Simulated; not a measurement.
# Which way do the moments of EuSi3Rh point?

Wanted: the anisotropy energy of EuSi3Rh on more than one mesh.

Calculated with an electronic-structure code; LDA with U = 6 eV on Eu f; plane-wave spin-polarised DFT, collinear, default PAW files, self-consistent single point.

Report form: the programs' logs are mostly left out.

## (1) The starting structure

Symmetry: I4mm, No. 107, tetragonal system. The conventional cell has a = 4.211 Å, b = 4.211 Å, c = 9.885 Å, α = 90.00°, β = 90.00°, γ = 90.00°. Nearest to Eu lie 12 Si at 3.10 to 3.33 Å and 5 Rh at 3.34 to 3.44 Å. Nearest to Si lie 1 Rh at 2.38 Å and 4 Si at 2.58 Å and 4 Eu at 3.10 Å. Si has 2 Rh at 2.36 Å and 6 Si at 2.58 to 2.98 Å and 4 Eu at 3.17 to 3.33 Å nearest. Rh has 5 Si at 2.36 to 2.38 Å and 5 Eu at 3.34 to 3.44 Å nearest. Farther neighbours are not listed.

Structure file:

```cif
data_structure
_symmetry_space_group_name_H-M 'I4mm'
_symmetry_Int_Tables_number 107
_cell_length_a 4.2108
_cell_length_b 4.2108
_cell_length_c 9.8850
_cell_angle_alpha 90.000
_cell_angle_beta 90.000
_cell_angle_gamma 90.000
_cell_volume 175.27
loop_
_atom_site_label
_atom_site_type_symbol
_atom_site_symmetry_multiplicity
_atom_site_Wyckoff_symbol
_atom_site_fract_x
_atom_site_fract_y
_atom_site_fract_z
_atom_site_occupancy
Eu1 Eu 2 a 0.00000 0.00000 0.00260 1
Si1 Si 2 a 0.00000 0.00000 0.41406 1
Si2 Si 4 b 0.50000 0.00000 0.26335 1
Rh1 Rh 2 a 0.50000 0.50000 0.15464 1
```

## (2) The magnetic state

The anisotropy is taken about the antiferromagnetic state from the start «antiferro q=(1/2,1/2,1/2) +−», the lowest with moments of 4 typed orders that finished; other orders were not tried. Wavevectors q are in fractions of the reciprocal vectors of the smallest cell of the crystal, not of the conventional one.

Contents of input.yaml:

```yaml
crystal:
  lattice:
    - [-4.21082558, 4.21082558, 9.88495708]
    - [0.0, 0.0, 9.88495708]
    - [0.0, 4.21082558, 0.0]
  atoms:
    - { symbol: Eu, position: [0.0, 0.00259522, 0.0], spin: 7.0 }
    - { symbol: Eu, position: [0.5, 0.00259522, 0.0], spin: -7.0 }
    - { symbol: Si, position: [0.0, 0.41406473, 0.0] }
    - { symbol: Si, position: [0.5, 0.41406473, 0.0] }
    - { symbol: Si, position: [0.5, 0.76334815, 0.5] }
    - { symbol: Si, position: [0.0, 0.76334815, 0.5] }
    - { symbol: Si, position: [0.0, 0.26334815, 0.5] }
    - { symbol: Si, position: [0.5, 0.26334815, 0.5] }
    - { symbol: Rh, position: [0.0, 0.65464475, 0.0] }
    - { symbol: Rh, position: [0.5, 0.65464475, 0.0] }
magnetization:
  spin_polarized: true
kpoints:
  mp_grid: { grid: [6, 12, 12] }
hamiltonian:
  xc: lda
  hubbard: { sites: [{ species: Eu, l: f, u_eff: 6.0 }] }
scf:
  occupations: { method: fermi_dirac, width: 0.05 }
  lower_state_search: "off"
checkpoint:
  write: ground.run
  compress: false
  write_wavefunctions: false
  write_every: 100000
```

Launch:

```bash
> dft run input.yaml --threads 4 --pin off --max-ram 8192MiB --backend cpu --events-out ev --progress --plain --runs-dir out
```

It took 68 s on 4 threads of Intel Xeon at 2.70GHz, shared host; peak memory 1.9 GiB; 4.3 min of CPU time.

Site moment by atom:

| atom | site moment (μB) |
| --- | --- |
| Eu1 | 6.83 |
| Eu2 | -6.83 |
| Si3 | 0.00 |
| Si4 | 0.00 |
| Si5 | 0.01 |
| Si6 | -0.01 |
| Si7 | 0.01 |
| Si8 | -0.01 |
| Rh9 | 0.00 |
| Rh10 | 0.00 |

## (3) Anisotropy on a 6×12×12 mesh

Without spin–orbit coupling the computed energy does not depend on the moments' direction. This run adds it in second variation and turns the moments along several directions.

input.yaml, the sections that differ from step 2:

```yaml
crystal:
  lattice:
    - [-4.21082558, 4.21082558, 9.88495708]
    - [0.0, 0.0, 9.88495708]
    - [0.0, 4.21082558, 0.0]
  atoms:
    - { symbol: Eu, position: [0.0, 0.00259522, 0.0], spin: 6.8 }
    - { symbol: Eu, position: [0.5, 0.00259522, 0.0], spin: -6.8 }
    - { symbol: Si, position: [0.0, 0.41406473, 0.0] }
    - { symbol: Si, position: [0.5, 0.41406473, 0.0] }
    - { symbol: Si, position: [0.5, 0.76334815, 0.5] }
    - { symbol: Si, position: [0.0, 0.76334815, 0.5] }
    - { symbol: Si, position: [0.0, 0.26334815, 0.5] }
    - { symbol: Si, position: [0.5, 0.26334815, 0.5] }
    - { symbol: Rh, position: [0.0, 0.65464475, 0.0] }
    - { symbol: Rh, position: [0.5, 0.65464475, 0.0] }
output:
  eigenstates:
    nscf_kmesh: { grid: [6, 12, 12] }
    top_band: c138
    magnetocrystalline_anisotropy: {}
checkpoint:
  read: ground.run
# magnetization, kpoints, hamiltonian, scf: as in step 2
```

It took 6.4 min on 4 threads; peak memory 4.1 GiB; 25 min of CPU time.

Numbers from this step:

```yaml
free_energy: -33347.4660 eV
symmetry_operations: 8
final_state: antiferromagnetic
electrons_in_the_hubbard_shells: 6.931, 6.931 electrons
kernel_scale: 1.008
goldstone_residual: 0.01028
uniaxial_constants_k1_k2: 0.3061, -0.01820 meV
k1_k2_by_tetrahedra: 0.2461, -0.004907 meV
```

Force theorem, second variation; meV a cell from the first direction. Anisotropy, by row:

```
      x       y       z  energy (meV)  energy tetrahedra (meV)  beyond first order (meV)  spread (meV)  spread tetrahedra (meV)  on atom Eu1 (meV)  on atom Eu2 (meV)  on atom Si3 (meV)  on atom Si4 (meV)  on atom Si5 (meV)
      0       0       1             0                        0                    0.3031             0                        0                  0                  0                  0                  0                  0
-0.7071  0.7071       0        0.2707                   0.2198                    0.2638        0.4431                   0.8276             0.1075             0.1075            -0.0143            -0.0143           0.001983
     -1       0       0         0.305                   0.2625                      0.26        0.4276                   0.8346             0.1316             0.1316           -0.01456           -0.01456           0.001629
   -0.5     0.5  0.7071        0.1442                   0.1165                     0.246        0.2309                   0.4332            0.06095            0.06095          -0.007186          -0.007186            9.45e-4
```

Energies count from the first direction. The columns «spread» are the scatter between sub-meshes. A cell here is the cell of the run, with 10 atoms. «Beyond first order» is the run's estimate of what its approximation leaves out. The last columns give the parts found on single atoms (the first five of 10), which need not add up to the whole.

The directions spread over 0.305 meV a cell, the easiest of those tried, (0.00, 0.00, 1.00), lying 0° from the conventional c axis. The largest of the run's measures of uncertainty (scatter between sub-meshes where computed, gap between the sums, terms beyond first order) is 0.835 meV.

## (4) Anisotropy on a 4×8×8 mesh

Differences of this size are sensitive to the sampling, so the pass is repeated on another mesh.

Changes to input.yaml since step 3:

```diff
@@ -28,3 +28,3 @@
   eigenstates:
-    nscf_kmesh: { grid: [6, 12, 12] }
+    nscf_kmesh: { grid: [4, 8, 8] }
     top_band: c138
```

Wall time 2.9 min (4 threads); peak memory 2.6 GiB; 11 min of CPU time.

Read from the output:

```yaml
free_energy: -33347.4660 eV
symmetry_operations: 8
final_state: antiferromagnetic
electrons_in_the_hubbard_shells: 6.931, 6.931 electrons
kernel_scale: 1.008
goldstone_residual: 0.01029
uniaxial_constants_k1_k2: 0.7379, -0.01271 meV
k1_k2_by_tetrahedra: 0.4115, 0.03120 meV
```

Force theorem, second variation; meV a cell from the first direction. Anisotropy, by row:

```
      x       y       z  energy (meV)  energy tetrahedra (meV)  beyond first order (meV)  on atom Eu1 (meV)  on atom Eu2 (meV)  on atom Si3 (meV)  on atom Si4 (meV)  on atom Si5 (meV)
      0       0       1             0                        0                    0.2665                  0                  0                  0                  0                  0
-0.7071  0.7071       0        0.7097                   0.4193                    0.2467             0.2964             0.2964           -0.01166           -0.01166           0.001838
     -1       0       0        0.7406                    0.466                    0.2428             0.3175             0.3175            -0.0119            -0.0119           0.001198
   -0.5     0.5  0.7071        0.3619                   0.2077                    0.2366             0.1546             0.1546          -0.005823          -0.005823            8.62e-4
```

The directions spread over 0.741 meV a cell, the easiest of those tried, (0.00, 0.00, 1.00), lying 0° from the conventional c axis. The largest of the run's measures of uncertainty (scatter between sub-meshes where computed, gap between the sums, terms beyond first order) is 0.290 meV.

## (5) Convergence

```
   mesh  range of energies (meV a cell)  easiest, from c (°)     time
  4×8×8                           0.741                    0  2.9 min
6×12×12                           0.305                    0  6.4 min
```

## (6) Outcome

| Property | Result |
| --- | --- |
| spread of the directions' energies | 0.305 meV a cell |
| largest measure of uncertainty | 0.835 meV |

In words: The easy direction is not determined: the directions spread over 0.305 meV a cell, while its error estimate, its scatter between sub-meshes or the gap between its two sums reaches 0.835 meV. Between the last two meshes the direction of the smeared sum stays and the size goes from 0.741 to 0.305 meV, so the size is not converged.

**Limits.** The dipole–dipole energy is not included. The cell is a computed entry of a database, at its computed volume; whether it is the phase that this substance takes at low temperature was not checked, so the results belong to this structure alone. The program's own search for lower states was off in the run that this rests on. The 4f shell is half filled, so it carries no orbital moment to first order.

[Logs and program files are shortened in this print: banners, set-up blocks, solver, clock and traceback lines can be left out without a mark of their own.]

[Logs are printed without paths, hosts, clocks, repeated set-up lines and the standing remarks that a program may print on its own settings, such as how far it seeks lower states.]

[Hosts, paths, dates, database ids (printed as entryN), source tags and the programs' standing remarks are cut or masked in the printed files.]

[Where a cell is said to come from a database of computed structures, the database is the Materials Project.]
